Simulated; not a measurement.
**P_O (−1) in a 80-atom cell of Al2O3 (R-3c)**

One charge state (−1) of a substitutional impurity in Al2O3 (R-3c), run in a cell of 80 host atoms with 1 O taken out and 1 P put in.

Program: an electronic-structure code. Level of theory: plane-wave PAW DFT, PBEsol, PBE and LDA; relaxation and single points of a defect supercell at fixed charge in a uniform background. Results are calculated unless marked as measured.

### 1. The starting structure

The cell holds 80 atoms: 32 Al, 47 O and 1 P. Cell: a = 10.280 Å, b = 10.280 Å, c = 10.280 Å, α = 55.3°, β = 55.3°, γ = 55.3°. It derives from Al2O3 (space group R-3c). Nearest the centre at fractional (0.625, 0.278, 0.472): P49 at 0.00 Å, Al2 at 1.86 Å, Al41 at 1.86 Å, Al53 at 1.97 Å, Al54 at 1.97 Å, O80 at 2.53 Å, O16 at 2.53 Å, O18 at 2.62 Å. The cell carries charge −1.

Coordinates:

```xyz
80
Lattice="4.7739 2.7562 8.6765 -4.7739 2.7562 8.6765 0.0000 -5.5124 8.6765" Properties=species:S:1:pos:R:3 pbc="T T T"
Al    0.0000    0.0000    8.4326
Al    0.0000    0.0000   11.0896
Al    0.0000    0.0000    1.9252
Al    0.0000    0.0000    4.5822
O     0.9268   -1.3781    5.4228
O     1.6569    0.1136    7.5920
O    -1.6569   -0.1136    5.4228
O     0.7301    1.4917    5.4228
O    -0.7301   -1.4917    7.5920
O    -0.9268    1.3781    7.5920
Al    0.0000   -2.7562   12.7708
Al    0.0000   -2.7562   15.4279
Al    0.0000   -2.7562    6.2634
Al    0.0000   -2.7562    8.9205
O     0.9268   -4.1343    9.7611
O     1.6569   -2.6426   11.9302
O    -1.6569   -2.8698    9.7611
O     0.7301   -1.2645    9.7611
O    -0.7301   -4.2479   11.9302
O    -0.9268   -1.3781   11.9302
Al   -2.3869    1.3781   12.7708
Al   -2.3869    1.3781   15.4279
Al   -2.3869    1.3781    6.2634
Al   -2.3869    1.3781    8.9205
O    -1.4601    0.0000    9.7611
O    -0.7301    1.4917   11.9302
O    -4.0438    1.2645    9.7611
O    -1.6569    2.8698    9.7611
O    -3.1170   -0.1136   11.9302
O    -3.3137    2.7562   11.9302
Al   -2.3869   -1.3781   17.1091
Al   -2.3869   -1.3781   19.7662
Al   -2.3869   -1.3781   10.6017
Al   -2.3869   -1.3781   13.2588
O    -1.4601   -2.7562   14.0994
O    -0.7301   -1.2645   16.2685
O    -4.0438   -1.4917   14.0994
O    -1.6569    0.1136   14.0994
O    -3.1170   -2.8698   16.2685
O    -3.3137    0.0000   16.2685
Al    2.3869    1.3781   12.7708
Al    2.3869    1.3781   15.4279
Al    2.3869    1.3781    6.2634
Al    2.3869    1.3781    8.9205
O     3.3137    0.0000    9.7611
O     4.0438    1.4917   11.9302
O     0.7301    1.2645    9.7611
O     3.1170    2.8698    9.7611
P     1.6569   -0.1136   11.9302
O     1.4601    2.7562   11.9302
Al    2.3869   -1.3781   17.1091
Al    2.3869   -1.3781   19.7662
Al    2.3869   -1.3781   10.6017
Al    2.3869   -1.3781   13.2588
O     3.3137   -2.7562   14.0994
O     4.0438   -1.2645   16.2685
O     0.7301   -1.4917   14.0994
O     3.1170    0.1136   14.0994
O     1.6569   -2.8698   16.2685
O     1.4601    0.0000   16.2685
Al    0.0000    2.7562   17.1091
Al    0.0000    2.7562   19.7662
Al    0.0000    2.7562   10.6017
Al    0.0000    2.7562   13.2588
O     0.9268    1.3781   14.0994
O     1.6569    2.8698   16.2685
O    -1.6569    2.6426   14.0994
O     0.7301    4.2479   14.0994
O    -0.7301    1.2645   16.2685
O    -0.9268    4.1343   16.2685
Al    0.0000    0.0000   21.4474
Al    0.0000    0.0000   24.1045
Al    0.0000    0.0000   14.9400
Al    0.0000    0.0000   17.5970
O     0.9268   -1.3781   18.4376
O     1.6569    0.1136   20.6068
O    -1.6569   -0.1136   18.4376
O     0.7301    1.4917   18.4376
O    -0.7301   -1.4917   20.6068
O    -0.9268    1.3781   20.6068
```

Screening for the image-charge correction: ε∞ = (3.30, 3.30, 3.26), ε0 = (9.72, 9.72, 11.81), computed on the host (DFPT, PBEsol).

The cell's shortest repeat is 9.5 Å.

### 2. Geometry, PBEsol

The atoms start from small random displacements, which break the site symmetry. Forces are taken at one point at (¼, ¼, ¼). The cell holds 1 electron more than the neutral one, with a uniform background that keeps it neutral on the whole.

File qm1.relax/input.yaml:

```yaml
crystal:
  lattice:
    - [2.38693371, 1.37809682, 4.33826903]
    - [-2.38693371, 1.37809682, 4.33826903]
    - [0.0, -2.75619364, 4.33826903]
  atoms:
    - { symbol: Al, position: [0.64792089, 0.64792089, 0.64792089] }
    - { symbol: Al, position: [0.85207911, 0.85207911, 0.85207911] }
    - { symbol: Al, position: [0.14792089, 0.14792089, 0.14792089] }
    - { symbol: Al, position: [0.35207911, 0.35207911, 0.35207911] }
    - { symbol: O, position: [0.44414023, 0.05585977, 0.75] }
    - { symbol: O, position: [0.94414023, 0.25, 0.55585977] }
    - { symbol: O, position: [0.05585977, 0.75, 0.44414023] }
    - { symbol: O, position: [0.75, 0.44414023, 0.05585977] }
    - { symbol: O, position: [0.25, 0.55585977, 0.94414023] }
    - { symbol: O, position: [0.55585977, 0.94414023, 0.25] }
  supercell: [2, 2, 2]
  defects: [{ substitution: { at: 48, symbol: P } }]
total_charge: -1
basis:
  ecutwfc: 420
  xc_grid: 2
hamiltonian:
  xc: pbesol
kpoints:
  mp_grid: { grid: [1, 1, 1], shift: [0.25, 0.25, 0.25] }
scf:
  occupations: { method: fixed }
  max_iter: 100
output:
  forces: true
  charged_corrections: { epsilon: [3.3, 3.3, 3.26], static_epsilon: [9.72, 9.72, 11.81] }
relax:
  f_tol: 0.03
  max_steps: 80
  random_displacement: { seed: 5041 }
checkpoint:
  write: "../qm1.relax.run"
  compress: false
  write_wavefunctions: true
  write_every: 100000
```

On the command line:

```sh
$ dft run input.yaml --threads 2 --pin off --max-ram 3768MiB --backend cpu --events-out ev --progress --plain --runs-dir out
```

Numbers of over 12 decimals in the logs are rounded to 6 here.

Log:

```text
[... repeated set-up lines and file paths are left out, and long positions are rounded to six places ...]
Engine: dft, aarch64-unknown-linux-gnu
Pseudopotentials: kind: paw
Pseudopotential: Al, paw, valence charge 3, recommended cutoff 420 eV (normal), Al.paw
Pseudopotential: O, paw, valence charge 6, recommended cutoff 420 eV (normal), O.paw
Pseudopotential: P, paw, valence charge 5, recommended cutoff 420 eV (normal), P.paw
Functional definition: PBEsol
  exchange = pbesol_x
  correlation = pbesol_c
Crystal: 80 atoms, lattice volume = 684.980 Å³
Basis set: ecut = 420 eV, 13367 PW (Γ), exchange–correlation on 144×144×144 points (8 copies of the dense FFT grid, shifted against one another)
Bands: 272, of which v1, the nominal top of the filled ones, is band 192 counted from 1 (191 counted from 0)
Symmetry: 1 space group operations
k-points: 1
Non-local potential: Al, projectors of the file, l = 0: 2, l = 1: 2, l = 2: 1
Non-local potential: O, projectors of the file, l = 0: 2, l = 1: 2, l = 2: 1
Non-local potential: P, projectors of the file, l = 0: 2, l = 1: 2, l = 2: 2
PAW form: soft (Blöchl's): semilocal exchange-correlation on the pseudo side does not see the compensation charge
PAW frozen core: Al, regenerated for the run's functional, and the local potential with it (the file was generated under x = pbe(κ = 0.804, μ = 0.219515), c = pbe(β = 0.066725))
PAW frozen core: O, regenerated for the run's functional, and the local potential with it (the file was generated under x = pbe(κ = 0.804, μ = 0.219515), c = pbe(β = 0.066725))
PAW frozen core: P, regenerated for the run's functional, and the local potential with it (the file was generated under x = pbe(κ = 0.804, μ = 0.219515), c = pbe(β = 0.066725))
PAW one-centre angular grid: Al, 110 points (default); XC on 64 Gauss nodes
PAW one-centre angular grid: O, 110 points (default); XC on 64 Gauss nodes
PAW one-centre angular grid: P, 110 points (default); XC on 64 Gauss nodes
Initial density: superposition of atomic densities (neutral atoms scaled as one to the charged cell's electrons: chi_scale 0, normalization atom), corrected by the library's trained network
Initial wavefunctions: pseudopotential atomic-orbital guess
Functional: x = pbesol(κ = 0.804, μ = 0.123457), c = pbesol(β = 0.046)
SCF iter   1: F=—  HF=-43982.799986 eV  |F-HF|=—  |Δ(HF+E_count)|=         —  Δρ=2.09e-2  dr2=2.25e0  ethr=1.77e-3  ⟨swp⟩=6.0  Hψ=875  notcnv=0  defer=78
preconditioner: auto → Resta (q_TF=auto, 2.477 Å⁻¹)  ε∞=3.6  [insulator: Δε(μ)=4.030 eV  Ē_g=17.159 eV  n_scr=174 (ndim 8)  ℏωp=27.8 eV  f_vac=0.000  ε∞_Penn≈3.6]
SCF iter   2: F=—  HF=-43982.125956 eV  |F-HF|=—  |Δ(HF+E_count)|=   6.74e-1  Δρ=2.75e-3  dr2=3.20e-2  ethr=5.86e-4  ⟨swp⟩=2.0  Hψ=425  notcnv=0  defer=78
SCF iter   3: F=—  HF=-43982.124867 eV  |F-HF|=—  |Δ(HF+E_count)|=   1.09e-3  Δρ=1.43e-3  dr2=1.02e-2  ethr=8.33e-6  ⟨swp⟩=2.0  Hψ=343  notcnv=0  defer=78
SCF iter   4: F=—  HF=-43982.125270 eV  |F-HF|=—  |Δ(HF+E_count)|=   4.04e-4  Δρ=3.37e-4  dr2=5.28e-4  ethr=2.65e-6  ⟨swp⟩=2.0  Hψ=419  notcnv=0  defer=78
SCF iter   5: F=—  HF=-43982.125179 eV  |F-HF|=—  |Δ(HF+E_count)|=   9.07e-5  Δρ=9.97e-5  dr2=4.93e-5  ethr=1.37e-7  ⟨swp⟩=2.0  Hψ=387  notcnv=0  defer=78
SCF iter   6: F=-43982.125193 eV  HF=-43982.125194 eV  |F-HF|=7.28e-7  |Δ(HF+E_count)|=   1.47e-5  Δρ=2.77e-5  dr2=3.89e-6  ethr=5.86e-9  ⟨swp⟩=4.0  Hψ=743  notcnv=0
SCF 1 converged in 6 iterations: F = -43982.125193 eV  dr2 = 3.89e-6
  greatest PAW one-centre occupation: 0.861 electrons in one spin orbital (limit 2), on the O atom at site 15 (counted from 0), in its partial waves of l = 0
relax step   1: F+E_penalty+E_count = -43982.12519340 eV  Δ(F+E_penalty+E_count) = +0.000e0 eV  max|allowed force component| = 1.155e1 eV/Å  Δτ_max = 0.0000 Å  (6 SCF iters, dr2 threshold 2.25e-5 eV, accepted)
[... the SCF cycles and remarks between the steps are left out from here to the last step ...]
relax step   2: F+E_penalty+E_count = -43988.61617860 eV  Δ(F+E_penalty+E_count) = -6.491e0 eV  max|allowed force component| = 3.405e0 eV/Å  Δτ_max = 0.1997 Å  (6 SCF iters, dr2 threshold 1.00e-4 eV, accepted)
relax step   3: F+E_penalty+E_count = -43990.68037644 eV  Δ(F+E_penalty+E_count) = -2.064e0 eV  max|allowed force component| = 5.168e-1 eV/Å  Δτ_max = 0.1747 Å  (6 SCF iters, dr2 threshold 1.00e-4 eV, accepted)
relax step   4: F+E_penalty+E_count = -43990.78997459 eV  Δ(F+E_penalty+E_count) = -1.096e-1 eV  max|allowed force component| = 3.436e-1 eV/Å  Δτ_max = 0.0436 Å  (5 SCF iters, dr2 threshold 1.67e-5 eV, accepted)
relax step   5: F+E_penalty+E_count = -43990.79842912 eV  Δ(F+E_penalty+E_count) = -8.455e-3 eV  max|allowed force component| = 1.198e-2 eV/Å  Δτ_max = 0.0103 Å  (4 SCF iters, dr2 threshold 7.38e-6 eV, accepted)
iter 1 solved again at ethr=1.56e-9 eV; its pass at ethr=3.10e-3 eV (dr2=5.99e-6 eV) is discarded
SCF iter   1: F=—  HF=-43990.798407 eV  |F-HF|=—  |Δ(HF+E_count)|=         —  Δρ=3.27e-5  dr2=5.99e-6  ethr=1.56e-9  ⟨swp⟩=1.0  Hψ=618  notcnv=0  defer=72
SCF iter   2: F=—  HF=-43990.798431 eV  |F-HF|=—  |Δ(HF+E_count)|=   2.42e-5  Δρ=1.42e-5  dr2=1.54e-6  ethr=1.56e-9  ⟨swp⟩=2.0  Hψ=380  notcnv=0  defer=72
SCF iter   3: F=—  HF=-43990.798431 eV  |F-HF|=—  |Δ(HF+E_count)|=   2.64e-7  Δρ=7.40e-6  dr2=4.03e-7  ethr=4.00e-10  ⟨swp⟩=3.0  Hψ=390  notcnv=0  defer=72
SCF iter   4: F=-43990.798431 eV  HF=-43990.798431 eV  |F-HF|=1.58e-9  |Δ(HF+E_count)|=   8.91e-8  Δρ=1.02e-6  dr2=5.37e-9  ethr=2.60e-11  ⟨swp⟩=2.0  Hψ=780  notcnv=0
SCF 6 converged in 4 iterations: F = -43990.798431 eV  dr2 = 5.37e-9
relax step   6: F+E_penalty+E_count = -43990.79843106 eV  Δ(F+E_penalty+E_count) = -1.946e-6 eV  max|allowed force component| = 1.188e-2 eV/Å  Δτ_max = 0.0000 Å  (4 SCF iters, accepted)
NSCF: frozen V_eff on 1 k-points
the band table was solved once a step of the walk had ended and its energy, with any forces and stress, was formed, with the checks that follow a solve (1414 applications of the Hamiltonian). They found nothing against the state; [...]
SCF converged after 4 iterations
Free energy (F): -43990.798431 eV
Harris-Foulkes:  -43990.798431 eV  (|F-HF|=1.58e-9)
Internal energy: -43990.798431 eV  (E = F + TS)
E sigma→0 (E₀):  -43990.798431 eV
Fermi energy:    10.730453 eV
--- Per-component energies (eV) ---
  E_band       = 545.180118
  E_kinetic    = 9369.144704
  E_local      = -15673.633178  (includes V_loc(G=0)·N_el)
  E_nonlocal   = 2612.426231
  E_hartree    = 5806.958471
  E_xc         = -4854.705014
  E_vxc        = -5533.304689  (∫ρ·V_xc dr)
  E_paw        = -22303.145508  (= ΣΔE_a)
  E_vpaw       = -1843.489460  (= ΣTr[D̂ρ^β])
  E_aug_tail   = 0.118937  (compensation charges beyond the density's cutoff)
  E_ewald      = -18950.280150
  E_core_change = 2.317077  (= ΣΔE_core)
  E_smearing   = -0.000000  (= −TS)
  E_closure    = 0.000000  (closes the sum)
  E_deformation_potential = -18.791850  (in the stress; not in F)
  Σ components = -43990.798431   (vs F -43990.798431, Δ=0.00e0)
--- Forces (eV/Å), atoms counted from 1 ---
  atom   1  Al    -0.00017961     0.00402632    -0.00001427
  atom   2  Al    -0.01124886     0.00209476    -0.00159072
  [... 13 atoms left out ...]
  atom  16  O     -0.00106736    -0.00434403    -0.00342457
  [... 1 atom left out ...]
  atom  18  O     -0.00630194    -0.00488426    -0.00755359
  [... 22 atoms left out ...]
  atom  41  Al     0.00300775     0.01188258     0.00846105
  [... 7 atoms left out ...]
  atom  49  P     -0.00336410     0.00334150    -0.00325927
  [... 3 atoms left out ...]
  atom  53  Al    -0.00059163     0.00402006    -0.00484087
  atom  54  Al    -0.00025795     0.00360686     0.00659488
  [... 3 atoms left out ...]
  atom  58  O      0.00956786     0.00366486     0.00636741
  [... 6 atoms left out ...]
  atom  65  O      0.00289460    -0.00198072    -0.00538296
  [... 14 atoms left out ...]
  atom  80  O      0.00235087    -0.00317962     0.00180568
  max |Σ_I F_I| component: 1.51e-5 eV/Å
--- Charged-cell corrections in eV (Makov–Payne, q = -1.000 e, ε = [9.720, 9.720, 11.810]) ---
  F (periodic)     = -43990.798431  (uncorrected; the corrections below are reported, never added to it)
  E_corr1          = +0.227441  (monopole, q²α_M/2ε̄L, of the cell on which ε is isotropic)
  F Makov-Payne    = -43990.570990  (F + E_corr1; no measured alignment; for a localised charge, not one spread in a band: unchecked)
  no potential alignment in this run, which stands beside a crystal: run the host's input off dft write-host-input, and read the two finished runs by dft place-levels (neither reads a slab, a wire or a sheet, whose cell leaves a vacuum)
--- Band table (eV) ---
  k-point 0: bands = ["-11.4822", "-10.9685", "-10.5763", "-10.5643", [... 264 left out ...] "20.6254", "20.6641", "20.7347", "20.7599"]
--- Relaxed structure (6 steps of the walk, 6 accepted, 0 SCFs on fresh bases) ---
  F+E_penalty+E_count = -43990.79843106 eV   max|allowed force component| = 1.188e-2 eV/Å
  atoms:
    - { symbol: Al, position: [0.323026, 0.320074, 0.324202] }
    - { symbol: Al, position: [0.394484, 0.453660, 0.420245] }
    [... 13 atoms left out ...]
    - { symbol: O, position: [0.465161, 0.117250, 0.789852] }
    [... 1 atom left out ...]
    - { symbol: O, position: [0.362220, 0.219473, 0.529241] }
    [... 22 atoms left out ...]
    - { symbol: Al, position: [0.855316, 0.328659, 0.295214] }
    [... 7 atoms left out ...]
    - { symbol: P, position: [0.624878, 0.291441, 0.457617] }
    [... 3 atoms left out ...]
    - { symbol: Al, position: [0.562581, 0.069086, 0.579135] }
    - { symbol: Al, position: [0.687179, 0.169793, 0.679964] }
    [... 3 atoms left out ...]
    - { symbol: O, position: [0.887515, 0.219736, 0.529578] }
    [... 6 atoms left out ...]
    - { symbol: O, position: [0.732605, 0.537243, 0.366238] }
    [... 14 atoms left out ...]
    - { symbol: O, position: [0.784675, 0.959138, 0.631740] }
```

Wall time 92 s (2 threads of Arm Neoverse V2, shared host); peak memory 1.4 GiB.

Step by step:

```tsv
step	energy less that of the first step (eV)	largest force component (eV/Å)
1	0.0000	11.5546
2	-6.4910	3.4054
3	-8.5552	0.5168
4	-8.6648	0.3436
5	-8.6732	0.0120
6	-8.6732	0.0119
```

The atoms that moved most (Å, from the sites as typed, ahead of the random displacement, the mean shift of all atoms taken out):

```tsv
atom	dx	dy	dz	length
Al41	0.126	0.256	0.073	0.294
Al2	-0.284	0.019	-0.075	0.294
O65	0.005	0.101	0.106	0.146
O47	-0.090	0.046	-0.106	0.146
O50	-0.015	0.129	0.041	0.136
O26	-0.104	0.078	-0.041	0.136
O58	0.070	0.017	0.112	0.133
O18	-0.050	-0.052	-0.112	0.133
```

The largest force component ends at 0.0119 eV/Å, within the tolerance of 0.03 eV/Å. The energy fell by 8.67 eV, counted from the randomly displaced start.

Neighbours of P49 at the end:

```tsv
atom	distance (Å)
Al41	2.086
Al2	2.086
Al54	2.168
Al53	2.169
O16	2.753
O80	2.753
O58	2.787
O18	2.788
O65	2.792
O47	2.792
```

[end of part 1 of 2]

[Logs are printed without paths, hosts, clocks, repeated set-up lines and the standing remarks that a program may print on its own settings, such as how far it seeks lower states.]

[Hosts, paths, dates, database ids (printed as entryN), source tags and the programs' standing remarks are cut or masked in the printed files.]

[A defect's name tells the site on which it was built; relaxed atoms can leave that site.]

[For some hosts the program warned that the k-mesh of the response run may be too coarse for force constants and the static dielectric constant; such warnings are not shown here.]
